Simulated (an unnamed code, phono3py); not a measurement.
# MgO (Periclase, Fm-3m): solver, mesh and scattering choices in phono3py, part 2 of 2

Aim: with force constants in hand, see how mesh, solver, isotopes and boundaries change the conductivity of MgO (Periclase).

Measurements to reproduce:
- thermal conductivity 60 W/m/K near room temperature (given in “Combining the AFLOW GIBBS and Elastic Libraries to efficiently and robustly screen thermo-mechanical properties of solids”, 2017, arXiv:1611.05714)
- thermal conductivity 60 W/m/K near room temperature (given in “Predicting the lattice thermal conductivity of solids by solving the Boltzmann transport equation: AFLOW - AAPL an automated, accurate and efficient framework”, 2017, arXiv:1611.05481)

The unnamed code and phono3py 4.10.0; DFT PBEsol, scalar-relativistic, plane waves, PAW; PAW set soft_1 (the session's first sound run).

So far, κ at 300 K (W/m/K): step 3 (relaxation-time solution) 52.9; step 15 (q-mesh of the transport sums 19×19×19, solver LBTE) 59.1; step 16 (solver RTA with coherences (SMM19)) 53.0; step 17 (delta function Gaussian, sigma 0.01 THz) 53.7; step 18 (delta function Gaussian, sigma 0.03 THz) 52.9.

The database entry behind the starting cell differs from later determinations by our own check (about 0.1 % long), so it need not match the best structure at ambient conditions.

## Step 20: Without the dipole term, third order supercell 3×3×3, supercell 6×6×6 (continued)

W/m/K. Kappa, by row:

| T (K) | xx | yy | zz | yz | xz | xy |
| --- | --- | --- | --- | --- | --- | --- |
| 100 | 221 | 221 | 221 | 0 | 0 | 0 |
| 300 | 53.58 | 53.58 | 53.58 | 0 | 0 | 0 |
| 600 | 28.82 | 28.82 | 28.82 | 0 | 0 | 0 |

κ at 300 K goes from 52.9 to 53.6 W/(m K). Only the interpolation between the solved wavevectors changes, and the fewer these are, the more it matters.

## Step 21: A changed mass, third order supercell 3×3×3, supercell 6×6×6

Changing one mass at fixed force constants separates the effect of mass from that of bonding.

File phono3py.yaml:

```yaml
phono3py:
  version: "4.10.0"
  frequency_unit_conversion_factor: 15.633302
  symmetry_tolerance: 1.00000e-05

physical_unit:
  atomic_mass: "AMU"
  length: "angstrom"

space_group:
  type: "Fm-3m"
  number: 225
  Hall_symbol: "-F 4 2 3"

primitive_matrix:
- [  1.000000000000000,  0.000000000000000,  0.000000000000000 ]
- [  0.000000000000000,  1.000000000000000,  0.000000000000000 ]
- [  0.000000000000000,  0.000000000000000,  1.000000000000000 ]

supercell_matrix:
- [   3,   0,   0 ]
- [   0,   3,   0 ]
- [   0,   0,   3 ]

# [primitive_cell block left out]
unit_cell:
  lattice:
  - [     0.000000000000000,     2.107483129300000,     2.107483129300000 ] # a
  - [     2.107483129300000,     0.000000000000000,     2.107483129300000 ] # b
  - [     2.107483129300000,     2.107483129300000,     0.000000000000000 ] # c
  points:
  - symbol: Mg # 1
    coordinates: [  0.000000000000000,  0.000000000000000,  0.000000000000000 ]
    mass: 24.305000
    reduced_to: 1
  - symbol: O # 2
    coordinates: [  0.500000000000000,  0.500000000000000,  0.500000000000000 ]
    mass: 15.999000
    reduced_to: 2

# [supercell block left out]
phonon_supercell_matrix:
- [   6,   0,   0 ]
- [   0,   6,   0 ]
- [   0,   0,   6 ]

# [phonon_primitive_cell block left out]
# [phonon_supercell block left out]
nac:
  born_effective_charge:
  - # 1 (Mg)
    - [  1.980494446293857,  0.000000000000000,  0.000000000000000 ]
    - [  0.000000000000000,  1.980494446293857,  0.000000000000000 ]
    - [  0.000000000000000,  0.000000000000000,  1.980494446293856 ]
  - # 2 (O)
    - [ -1.980494446293857,  0.000000000000000,  0.000000000000000 ]
    - [  0.000000000000000, -1.980494446293857,  0.000000000000000 ]
    - [  0.000000000000000,  0.000000000000000, -1.980494446293856 ]
  dielectric_constant:
    - [  3.245085436946111,  0.000000000000000,  0.000000000000000 ]
    - [  0.000000000000000,  3.245085436946111,  0.000000000000000 ]
    - [  0.000000000000000,  0.000000000000000,  3.245085436946111 ]
  unit_conversion_factor: 14.399645
```

Launch:

```
$ phono3py phono3py.yaml --mesh 25 25 25 --br --mass 24.305 8.000 --ts 100 300 600
```

Wall time 2.3 min (8 threads of AMD EPYC 7R43, shared host); peak memory 0.14 GiB.

Numbers from this step:

| Quantity | Value |
| --- | --- |
| κ at 300 K | 43.81 W/m/K |
| κ xx, yy, zz at 300 K | 43.81, 43.81, 43.81 W/m/K |

W/m/K. Kappa, by row:

```
T (K)     xx     yy     zz  yz  xz  xy
  100  344.8  344.8  344.8   0   0   0
  300  43.81  43.81  43.81   0   0   0
  600  19.53  19.53  19.53   0   0   0
```

Without isotope scattering in either run, κ at 300 K goes from 62.8 to 43.8 W/(m K).

## Step 22: Mass disorder, third order supercell 3×3×3, supercell 6×6×6

A typed mass variance takes the place of the natural one on the sites of one element, as a model of more or less disorder.

phono3py.yaml is that of step 21.

Launch:

```
$ phono3py phono3py.yaml --mesh 25 25 25 --br --isotope --mv 0.0007399 0.001 --ts 100 150 200 300 400 500 600 800
```

Run time: 2.4 min. Hardware: 8 threads; peak memory 0.14 GiB.

This step gave:

| Item | Value |
| --- | --- |
| κ at 300 K | 49.75 W/m/K |
| κ xx, yy, zz at 300 K | 49.75, 49.75, 49.75 W/m/K |

W/m/K. Kappa, by row:

| T (K) | xx | yy | zz | yz | xz | xy |
| --- | --- | --- | --- | --- | --- | --- |
| 100 | 212 | 212 | 212 | 0 | 0 | 0 |
| 150 | 103.2 | 103.2 | 103.2 | 0 | 0 | 0 |
| 200 | 73.15 | 73.15 | 73.15 | 0 | 0 | 0 |
| 300 | 49.75 | 49.75 | 49.75 | 0 | 0 | 0 |
| 400 | 38.65 | 38.65 | 38.65 | 0 | 0 | 0 |
| 500 | 31.79 | 31.79 | 31.79 | 0 | 0 | 0 |
| 600 | 27.06 | 27.06 | 27.06 | 0 | 0 | 0 |
| 800 | 20.9 | 20.9 | 20.9 | 0 | 0 | 0 |

κ at 300 K goes from 52.9 in the base run to 49.8 W/(m K).

## Step 23: An input with a fault, third order supercell 3×3×3, supercell 6×6×6

This input was changed on purpose, to see how the program answers.

phono3py.yaml is that of step 22.

Launch:

```
$ phono3py phono3py.yaml --mesh 13 13 13 --br --boundary-mfp 0.0001 --ts 300
```

Elapsed: 7.6 s, on 8 threads; peak memory 0.13 GiB; 25 s of CPU time.

The run finished. A setting was moved off its sound value on purpose, so it serves as a test and not as the result.

The fault put into the input: a boundary length far too short, shorter than a bond, with which κ at 300 K comes out at 0.301 W/(m K).

## Step 24: Summary of results

```json
{
  "κ at 300 K, RTA, natural isotopes, mesh 25×25×25": "52.9 W/m/K",
  "κ at 300 K, RTA, pure, mesh 25×25×25": "62.8 W/m/K",
  "κ at 300 K, LBTE, mesh 19×19×19": "59.1 W/m/K",
  "κ at 300 K, with coherences, mesh 25×25×25": "53.0 W/m/K",
  "κ at 300 K, no dipole term, mesh 25×25×25": "53.6 W/m/K"
}
```

In words: On these constants κ of MgO (Periclase) at 300 K is 52.9 W/(m K) in the base run, by relaxation time; smearing and coherences move that between 52.9 and 53.7. The full solution gives 59.1 W/(m K) (phono3py, mesh 19×19×19). On the same constants and mesh the unnamed code's figure, which includes its coherence part, and phono3py's, which doesn't, differ by up to 1.6 %; with phono3py's own coherence part added, which is defined differently, the largest difference is 0.082 %. The last step of the mesh series (23 to 29) moves κ at 300 K by -0.4 %, while the coarsest mesh gives 104 % of the densest value. Normal processes make 69 % of the three-phonon scattering at 300 K, weighting modes by their heat capacity. A boundary length of 0.1 µm leaves 67 % of κ at 300 K. A boundary length of 0.3 µm leaves 80 % of κ at 300 K. Scaling the mass of O by 0.5 at fixed force constants, a model exercise, multiplies the isotope-free κ by 0.698. A mass variance of 0.001 on the O sites leaves 94 % of the base value. A measured thermal conductivity near room temperature is 60 W/m/K (arXiv:1611.05714); the calculated 59.1 W/m/K differs by -2 %. Part of this agreement may be a cancellation, since four-phonon scattering and the shift of frequencies with temperature are both left out. The PAW files were made for PBE and are used here under another functional, for which the program regenerates the frozen cores.

[Logs are printed without paths, hosts, clocks, repeated set-up lines and the standing remarks that a program may print on its own settings, such as how far it seeks lower states.]

[Hosts, paths, dates, database ids (printed as entryN), source tags and the programs' standing remarks are cut or masked in the printed files.]

[A step with changed settings may run another functional than the one named; its input shows which.]

[Pressures of single members of a volume series are the stress at the run's cutoff; with an incomplete basis they can lie off −dE/dV of the same runs, and they are not shown converged.]
